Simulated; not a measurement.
# The hydrogen interstitial H_i (bond centre, by S) in LaS2 (P2_1/c) at charge −1, part 2 of 2

Wanted: the geometry of H_i (bond centre, by S) at charge −1 in LaS2 (P2_1/c), and the states that it brings. We take a cell of 48 host atoms with 1 H put in.

Plane-wave PAW DFT, PBEsol and LDA; relaxation and single points of a defect supercell at fixed charge in a uniform background.

So far. Step 2 (Relaxing the atoms, PBEsol): Among the atoms that came to bonding distance: S19–S21 2.15 Å (from 3.08).

**3. Single point on the relaxed structure**

Level of this step: plane-wave PAW DFT, PBEsol; single point of a charged defect supercell on the structure relaxed with PBEsol.

This run also reports how far each state near the gap is spread.

qm1.point/input.yaml

```yaml
crystal:
  checkpoint: "../qm1.relax.run"
  host: checkpoint
total_charge: -1
basis:
  ecutwfc: 420
  xc_grid: 2
hamiltonian:
  xc: pbesol
kpoints:
  mp_grid: { grid: [1, 1, 1] }
scf:
  occupations: { method: fixed }
  max_iter: 60
output:
  forces: true
  eigenvalues: true
  charged_corrections:
    epsilon: [[8.03, 0.0, 0.07], [0.0, 9.13, 0.0], [0.07, 0.0, 10.73]]
    static_epsilon: [[16.66, 0.0, -0.42], [0.0, 20.71, 0.0], [-0.42, 0.0, 22.39]]
    defect_position: [0.25, 0.25, 0.0]
  eigenstates: { localisation: true }
  populations: true
  band_densities: [{ bands: [v1, v1] }, { bands: [c1, c1] }]
  write_density: true
  write_potential: true
  volumetric_format: npy
checkpoint:
  read: "../qm1.relax.run"
  write: "../qm1.point.run"
  compress: false
  write_wavefunctions: false
  write_every: 100000
```

Started as:

```bash
$ dft run input.yaml --threads 4 --pin off --max-ram 6594MiB --backend cpu --events-out ev --progress --plain --runs-dir out
```

Numbers of over 12 decimals in the logs are rounded to 6 here.

What it wrote:

```text
[...]
crystal.checkpoint: the structure is that of <dir>, a `relax` run, at its step 21: its result, under pbesol at a charge of -1 e; 49 atoms read, 0 with a starting moment; crystal.structure_sha256 for this input is
La: projections on atomic orbitals take those of the free atom [Kr 4d10] 4f0 5s2 5p6 5d1 6s2, of charge +0.00 (hamiltonian.pseudopotentials.projection_atoms); the dataset's partial waves leave at most 1.9e-5 of an orbital's norm unspanned inside its sphere
[...]
Crystal: 49 atoms, lattice volume = 1065.931 Å³
Basis set: ecut = 420 eV, 20813 PW (Γ), exchange–correlation on 180×180×180 points (8 copies of the dense FFT grid, shifted against one another)
Bands: 234, of which v1, the nominal top of the filled ones, is band 185 counted from 1 (184 counted from 0)
Symmetry: 1 space group operations
[...]
k-points: 1
[...]
Stability of the state it starts from, as read at its close in the unpolarized treatment: not read negative (Ritz values of 1 − χ₀K, real part plus size of imaginary part, from 1.1 to 1.6, by its mixing steps under no symmetry)
[...]
SCF iter   1: F=—  HF=-126994.455329 eV  |F-HF|=—  |Δ(HF+E_count)|=         —  Δρ=7.34e-7  dr2=1.29e-8  ethr=1.10e-11  ⟨swp⟩=3.0  Hψ=572  notcnv=0
[...]
SCF iter   2: F=-126994.455329 eV  HF=-126994.455329 eV  |F-HF|=5.09e-10  |Δ(HF+E_count)|=  5.68e-10  Δρ=3.82e-7  dr2=1.94e-9  ethr=3.49e-12  ⟨swp⟩=8.0  Hψ=1274  notcnv=0
SCF 1 converged in 2 iterations: F = -126994.455329 eV  dr2 = 1.94e-9
[...]
SCF converged after 2 iterations
Free energy (F): -126994.455329 eV
[...]
Internal energy: -126994.455329 eV  (E = F + TS)
E sigma→0 (E₀):  -126994.455329 eV
Fermi energy:    9.923931 eV
[...]
--- Forces (eV/Å), atoms counted from 1 ---
  atom   1  La    -0.00072075     0.00103237     0.00042930
  atom   2  La    -0.00145007     0.00015188     0.00104479
  [... 6 atoms left out ...]
  atom   9  La    -0.00183374    -0.00513815     0.00044258
  [... 11 atoms left out ...]
  atom  21  S      0.00284786     0.00817106     0.00944444
  [... 1 atom left out ...]
  atom  23  S      0.00060490     0.00527860    -0.00566826
  [... 1 atom left out ...]
  atom  25  S     -0.00223691    -0.00576626    -0.00470589
  [... 3 atoms left out ...]
  atom  29  S     -0.01086648    -0.01320623    -0.00464966
  [... 1 atom left out ...]
  atom  31  S      0.00254575     0.00409847     0.00139702
  [... 1 atom left out ...]
  atom  33  S      0.00179556    -0.00041823    -0.00214388
  [... 7 atoms left out ...]
  atom  41  S      0.00906405     0.00391806     0.00172903
  [... 7 atoms left out ...]
  atom  49  H      0.00018790     0.00569754    -0.00366535
  max |Σ_I F_I| component: 4.86e-6 eV/Å
[...]
F Makov-Payne    = n/a  (the rows are of the electrons' constant alone; dft place-levels tells what screens the charge)
[...]
--- Band table (eV) ---
[...]
--- Löwdin populations: 49 sites ---
  site symbol       q [e]
     0     La     10.5949
     1     La     10.6335
  [... 6 atoms left out ...]
     8     La     10.5882
  [... 11 atoms left out ...]
    20      S      6.1095
  [... 1 atom left out ...]
    22      S      6.1071
  [... 1 atom left out ...]
    24      S      6.0728
  [... 3 atoms left out ...]
    28      S      6.1430
  [... 1 atom left out ...]
    30      S      6.0575
  [... 1 atom left out ...]
    32      S      6.2972
  [... 7 atoms left out ...]
    40      S      6.3053
  [... 7 atoms left out ...]
    48      H      0.8902
  spilling = 0.004428 (of n_electrons = 370.000000)
--- Band densities, each state counted as filled ---
  window                                       electrons  max residual (eV)  cut levels
  bands: [v1, v1]                               2.000000            9.6e-10           0
  bands: [c1, c1]                               2.000000             2.3e-5           0
```

Wall time 6.7 s (4 threads of Arm Neoverse V2, shared host); peak memory 1.3 GiB.

States next to the filling edge at the first k-point, on the run's own zero (eigenstates.tsv). The participation number counts the atoms that a state is spread over, of 49; bands count from 0.

| spin | band | energy (eV) | occupation | participation | largest share on | share |
| --- | --- | --- | --- | --- | --- | --- |
| both | 179 | 8.624 | 2.00 | 22.4 | S21 | 0.09 |
| both | 180 | 8.761 | 2.00 | 19.3 | S17 | 0.14 |
| both | 181 | 9.217 | 2.00 | 30.4 | S34 | 0.05 |
| both | 182 | 9.408 | 2.00 | 12.4 | S30 | 0.15 |
| both | 183 | 9.605 | 2.00 | 13.5 | S27 | 0.15 |
| both | 184 | 9.924 | 2.00 | 34.7 | La7 | 0.04 |
| both | 185 | 11.179 | 0.00 | 12.4 | S28 | 0.18 |
| both | 186 | 11.264 | 0.00 | 22.5 | S21 | 0.12 |
| both | 187 | 11.314 | 0.00 | 35.9 | La1 | 0.05 |
| both | 188 | 11.351 | 0.00 | 32.4 | La12 | 0.04 |
| both | 189 | 11.534 | 0.00 | 22.3 | S27 | 0.09 |

Under PBEsol at the zone centre alone, the highest filled state is spread over 35 of 49 atoms, and the lowest empty one, 1.25 eV above it, is spread over 12 of 49 atoms.

Valence electrons by atom (Löwdin), nearest atoms first, with the excess over far atoms of the same element, which can also hold differences between inequivalent host sites (the log counts sites from 0):

| atom | distance from the centre (Å) | electrons | excess |
| --- | --- | --- | --- |
| S29 | 0.97 | 6.143 | -0.051 |
| H49 | 1.25 | 0.890 | - |
| S21 | 1.91 | 6.109 | -0.084 |
| La9 | 2.75 | 10.588 | -0.046 |
| La1 | 2.75 | 10.595 | -0.039 |
| S33 | 3.25 | 6.297 | 0.103 |
| S41 | 3.28 | 6.305 | 0.111 |
| S31 | 3.44 | 6.057 | -0.136 |

Smooth density of the highest filled band in the ab plane at fractional z = 1.000, through the centre, with atoms of La and S within 0.45 Å of it.

Ten steps, logarithmic in the rise over the least value, from '0' (0.00 × 1e-2 Å⁻³) to '9' (1.51 × 1e-2 Å⁻³), each cell a mean:
```
0001467899844543322345555654310110
0014678899741345566788555310000100
0036899888751145778999742210000000
1456998877653035788888620100000000
4566766555554316888776410000100123
8756631112346646887653101000013467
9853554321125764665420122100135678
8751345555567645421002332000357888
7652145677789864100001210001479988
7653036788888752000000000134589987
5554227898876531000000011245678765
2345547998754200000001346777643111
2223555676421001000024578999624433
6678855520000000000356788887502456
8899963321000000001478888877511467
8888751121012100014579987776531468
8877530000023201246666554555552478
8765300000111135777566421124576579
7642011000102467898535543322367557
3210021000035678887512456667775453
0000010000158888876521357788997420
0000000012469998776530367889887410
0111001225667875555442379998765200
0110135677655421112344479987642000
```
Columns run along a (12.1 Å), rows up along b (12.2 Å). Atoms in or near the plane, at fractional coordinates: La at (0.31, 0.04), La at (0.83, 0.55), La at (0.46, 0.70), La at (0.95, 0.21), La at (0.18, 0.45), La at (0.67, 0.96), La at (0.05, 0.79), La at (0.55, 0.30), S at (0.37, 0.29).

Smooth density of the lowest empty band in the ab plane at fractional z = 1.000, through the centre, with atoms of La and S within 0.45 Å of it.

Ten even steps from '0' (-0.01 × 1e-2 Å⁻³) to '9' (2.86 × 1e-2 Å⁻³), each cell a mean:
```
0000000000010000000001672011233210
2110000000000000000001462112356542
3310000000000000000000120000122322
2320000000000000000000000001110001
0363000000000000000000000025762000
0362000000000000000000000012542100
0220000000000001000000000000000000
0000000000000000000000000000000000
0000000000000000000000000000000000
0000000000000000000000000000100000
0000000000000000000000000003410000
0000000000000000000000000001310000
0000133100000000000000000000000000
0000023100000000000000000000000000
0000000000000000000000000000000000
0000000000000000000000000000000000
0000000000001100000100000000000000
0000000000001100000000000000001210
0000000000000000000000000000002530
0000000000000000000000000000001420
1123321000000000000000000000000111
1235542210210000000000000000001121
1234432223993000000000000000000111
0001111001683000000000111000000000
```
Columns run along a (12.1 Å), rows up along b (12.2 Å). Atoms in or near the plane, at fractional coordinates: La at (0.31, 0.04), La at (0.83, 0.55), La at (0.46, 0.70), La at (0.95, 0.21), La at (0.18, 0.45), La at (0.67, 0.96), La at (0.05, 0.79), La at (0.55, 0.30), S at (0.37, 0.29).

Valence density in the ab plane at fractional z = 1.000, through the centre, with atoms of La and S within 0.45 Å of it. It is the smooth field of the valence electrons, not physical close to the nuclei.

Ten even steps from '0' (0.1 e/Å³) to '9' (1.7 e/Å³), each cell a mean:
```
0000000014663100000159989610000000
0000000000100000000159999510000000
0233200000000000000025774111100000
4899720000000000000001111123431001
8989930000000011000000111245652102
7999620000001467520002344455542002
2454100000014999941013665433210000
0000000000016999841013564211000000
0000000000003687410001222112321000
0000000000000111000000000258985100
0000011100000000000000000499897200
0001478630000000000000000489995100
0014999961000000000000000146641000
0015999951000000000000000000000000
0002677420000000002331000000000000
0000011012332100148996200000000000
0000000024665310389898300000000110
1000000025665210279996200000025764
2001110013442100024531000000279997
2012211001110000000000000000389997
0001110001222100000000000000146752
0000000015897410000000000000001100
0000000149989720000000121000000000
0000000149999510000015787310000000
```
Columns run along a (12.1 Å), rows up along b (12.2 Å). Atoms in or near the plane, at fractional coordinates: La at (0.31, 0.04), La at (0.83, 0.55), La at (0.46, 0.70), La at (0.95, 0.21), La at (0.18, 0.45), La at (0.67, 0.96), La at (0.05, 0.79), La at (0.55, 0.30), S at (0.37, 0.29).

**4. Single point on the relaxed structure, LDA**

LDA on the same structure is run to see how far the result rests on the functional, though not on the errors that semilocal functionals share.

qm1.lda/input.yaml

```yaml
crystal:
  checkpoint: "../qm1.relax.run"
  host: checkpoint
total_charge: -1
basis:
  ecutwfc: 420
  xc_grid: 2
hamiltonian:
  xc: lda
kpoints:
  mp_grid: { grid: [1, 1, 1] }
scf:
  occupations: { method: fermi_dirac, width: 0.01 }
  max_iter: 60
output:
  forces: true
  eigenvalues: true
  charged_corrections:
    epsilon: [[8.03, 0.0, 0.07], [0.0, 9.13, 0.0], [0.07, 0.0, 10.73]]
    static_epsilon: [[16.66, 0.0, -0.42], [0.0, 20.71, 0.0], [-0.42, 0.0, 22.39]]
    defect_position: [0.25, 0.25, 0.0]
checkpoint:
  write: "../qm1.lda.run"
  compress: false
  write_wavefunctions: false
  write_every: 100000
```

What it wrote:

```text
[...]
Crystal: 49 atoms, lattice volume = 1065.931 Å³
Basis set: ecut = 420 eV, 20813 PW (Γ), exchange–correlation on 180×180×180 points (8 copies of the dense FFT grid, shifted against one another)
Bands: 234, of which v1, the nominal top of the filled ones, is band 185 counted from 1 (184 counted from 0)
Symmetry: 1 space group operations
[...]
k-points: 1
[...]
SCF iter   1: F=—  HF=-125142.138350 eV  |F-HF|=—  |Δ(HF+E_count)|=         —  Δρ=7.26e-3  dr2=7.67e-1  ethr=1.77e-3  ⟨swp⟩=9.0  Hψ=1244  notcnv=0  defer=16
[...]
SCF iter   3: F=—  HF=-125141.965239 eV  |F-HF|=—  |Δ(HF+E_count)|=   2.93e-2  Δρ=9.83e-4  dr2=1.21e-2  ethr=3.89e-5  ⟨swp⟩=3.0  Hψ=286  notcnv=0  defer=25
[...]
Internal energy: -125141.962851 eV  (E = F + TS)
E sigma→0 (E₀):  -125141.962851 eV
Fermi energy:    10.390553 eV
[...]
--- Forces (eV/Å), atoms counted from 1 ---
  atom   1  La    -0.00071839     0.00416283     0.00279890
  atom   2  La     0.00783850     0.00084386     0.00034013
  [... 6 atoms left out ...]
  atom   9  La     0.00735141    -0.00403340     0.00472341
  [... 11 atoms left out ...]
  atom  21  S     -0.00352095    -0.00618353    -0.02088201
  [... 1 atom left out ...]
  atom  23  S      0.00022780     0.04201801     0.03187662
  [... 1 atom left out ...]
  atom  25  S     -0.01108296    -0.03855688     0.03264616
  [... 3 atoms left out ...]
  atom  29  S     -0.01765268    -0.00731196    -0.00927350
  [... 1 atom left out ...]
  atom  31  S      0.00379275    -0.02560097    -0.02394167
  [... 1 atom left out ...]
  atom  33  S      0.01291163     0.00163339    -0.00614601
  [... 7 atoms left out ...]
  atom  41  S      0.01025406    -0.00127496     0.00179979
  [... 7 atoms left out ...]
  atom  49  H     -0.00498978    -0.02394586    -0.00233024
  max |Σ_I F_I| component: 1.68e-5 eV/Å
[...]
--- Band table (eV) ---
[...]
[key lines of the parts left out:]
SCF converged after 8 iterations
Free energy (F): -125141.962851 eV
```

Elapsed: 8.5 s, on 4 threads; peak memory 1.2 GiB.

Reading the cycles: dr2 is the Hartree energy of the density residual (eV), the measure of convergence; HF is the Harris–Foulkes estimate of the energy, which meets the free energy F at convergence.

Under LDA at the zone centre alone the largest force component on this structure is 0.05 eV/Å. Filled and empty levels lie 1.24 eV apart, against 1.25 eV under PBEsol at the same k-points.

From the caveats of place-levels on the PBEsol run of this state at the zone centre alone, each cut to its opening words:

- charge −1: how wide its charge is, is not read beside other atoms or cores, and a band state would take no correction
- charge −1: its only k-point is the zone centre, where a defect's energies can be off by tenths of an eV or more
- charge −1: a band-filling correction moves a carrier to the host's band edge, which changes its energy by -0.061 eV
- charge −1: its alignment with the host at atomic sites is doubtful: the mean over the far sites moves by -0.1004 eV from their farther parts to their nearer, more than [...]
- charge −1: the far atoms show a dipole or second moment of the defect's charge, for which the correction takes or leaves out 1.297 eV: further moments aren't read, and [...]
- charge −1: its displacements don't fall off away from the defect: farther atoms stand 0.068 Å off the host's places

**5. Summary of results**

```json
{"charge": "−1", "total moment": "none, the run has no spin polarisation", "energy gained in the first finished relaxation of this state as set up": "10.33 eV, from the start as set up", "largest displacement from the places given at the start (PBEsol)": "1.26 Å", "neighbours of H49 (PBEsol)": "S 1.40, S 2.46, S 2.46, S 2.53, S 2.60, La 2.71 Å", "highest filled state at the first k-point": "spread over 35 of 49 atoms", "lowest empty state at the first k-point": "1.25 eV above it, spread over 12 of 49 atoms"}
```

What this shows: At charge −1 the cell relaxes by 10.33 eV from its start (a figure that depends in part on that start) in its first finished relaxation; after the last one (PBEsol) atoms stand up to 1.26 Å from the places given at the start; at the first k-point the highest filled state is spread over 35 of 49 atoms and the lowest empty one lies 1.25 eV above it. place-levels (PBEsol) holds charge −1 at 0 μB, and puts (0/−1) at 0.47 eV (with band filling) above the valence top, with a gap of 0.42 eV. The energy fell by 10.334 eV from the randomly displaced start; against the sites as typed, H49 ends farthest off, by 1.26 Å, once the mean shift is taken out. H49 ends 1.25 Å from where it was put, so the defect's name tells the start alone. Under PBEsol at the zone centre alone, the place-levels run that reads this state adds a band-filling term of -0.06 eV, which it does where it finds carriers beyond a band edge of the host. Under LDA at the zone centre alone, the place-levels run that reads this state adds a band-filling term of -0.07 eV, which it does where it finds carriers beyond a band edge of the host. What this leaves open: sampling at the zone centre alone can move energies of charged and open-shell states by tenths of an eV or more in cells of this size; the images are only 8.1 Å apart; PBEsol makes the gap too small and tends to spread out bound carriers; spin–orbit coupling, which can matter with heavy atoms, is left out.

[Logs are printed without paths, hosts, clocks, repeated set-up lines and the standing remarks that a program may print on its own settings, such as how far it seeks lower states.]

[Hosts, paths, dates, database ids (printed as entryN), source tags and the programs' standing remarks are cut or masked in the printed files.]

[A defect's name tells the site on which it was built; relaxed atoms can leave that site.]

[For some hosts the program warned that the k-mesh of the response run may be too coarse for force constants and the static dielectric constant; such warnings are not shown here.]
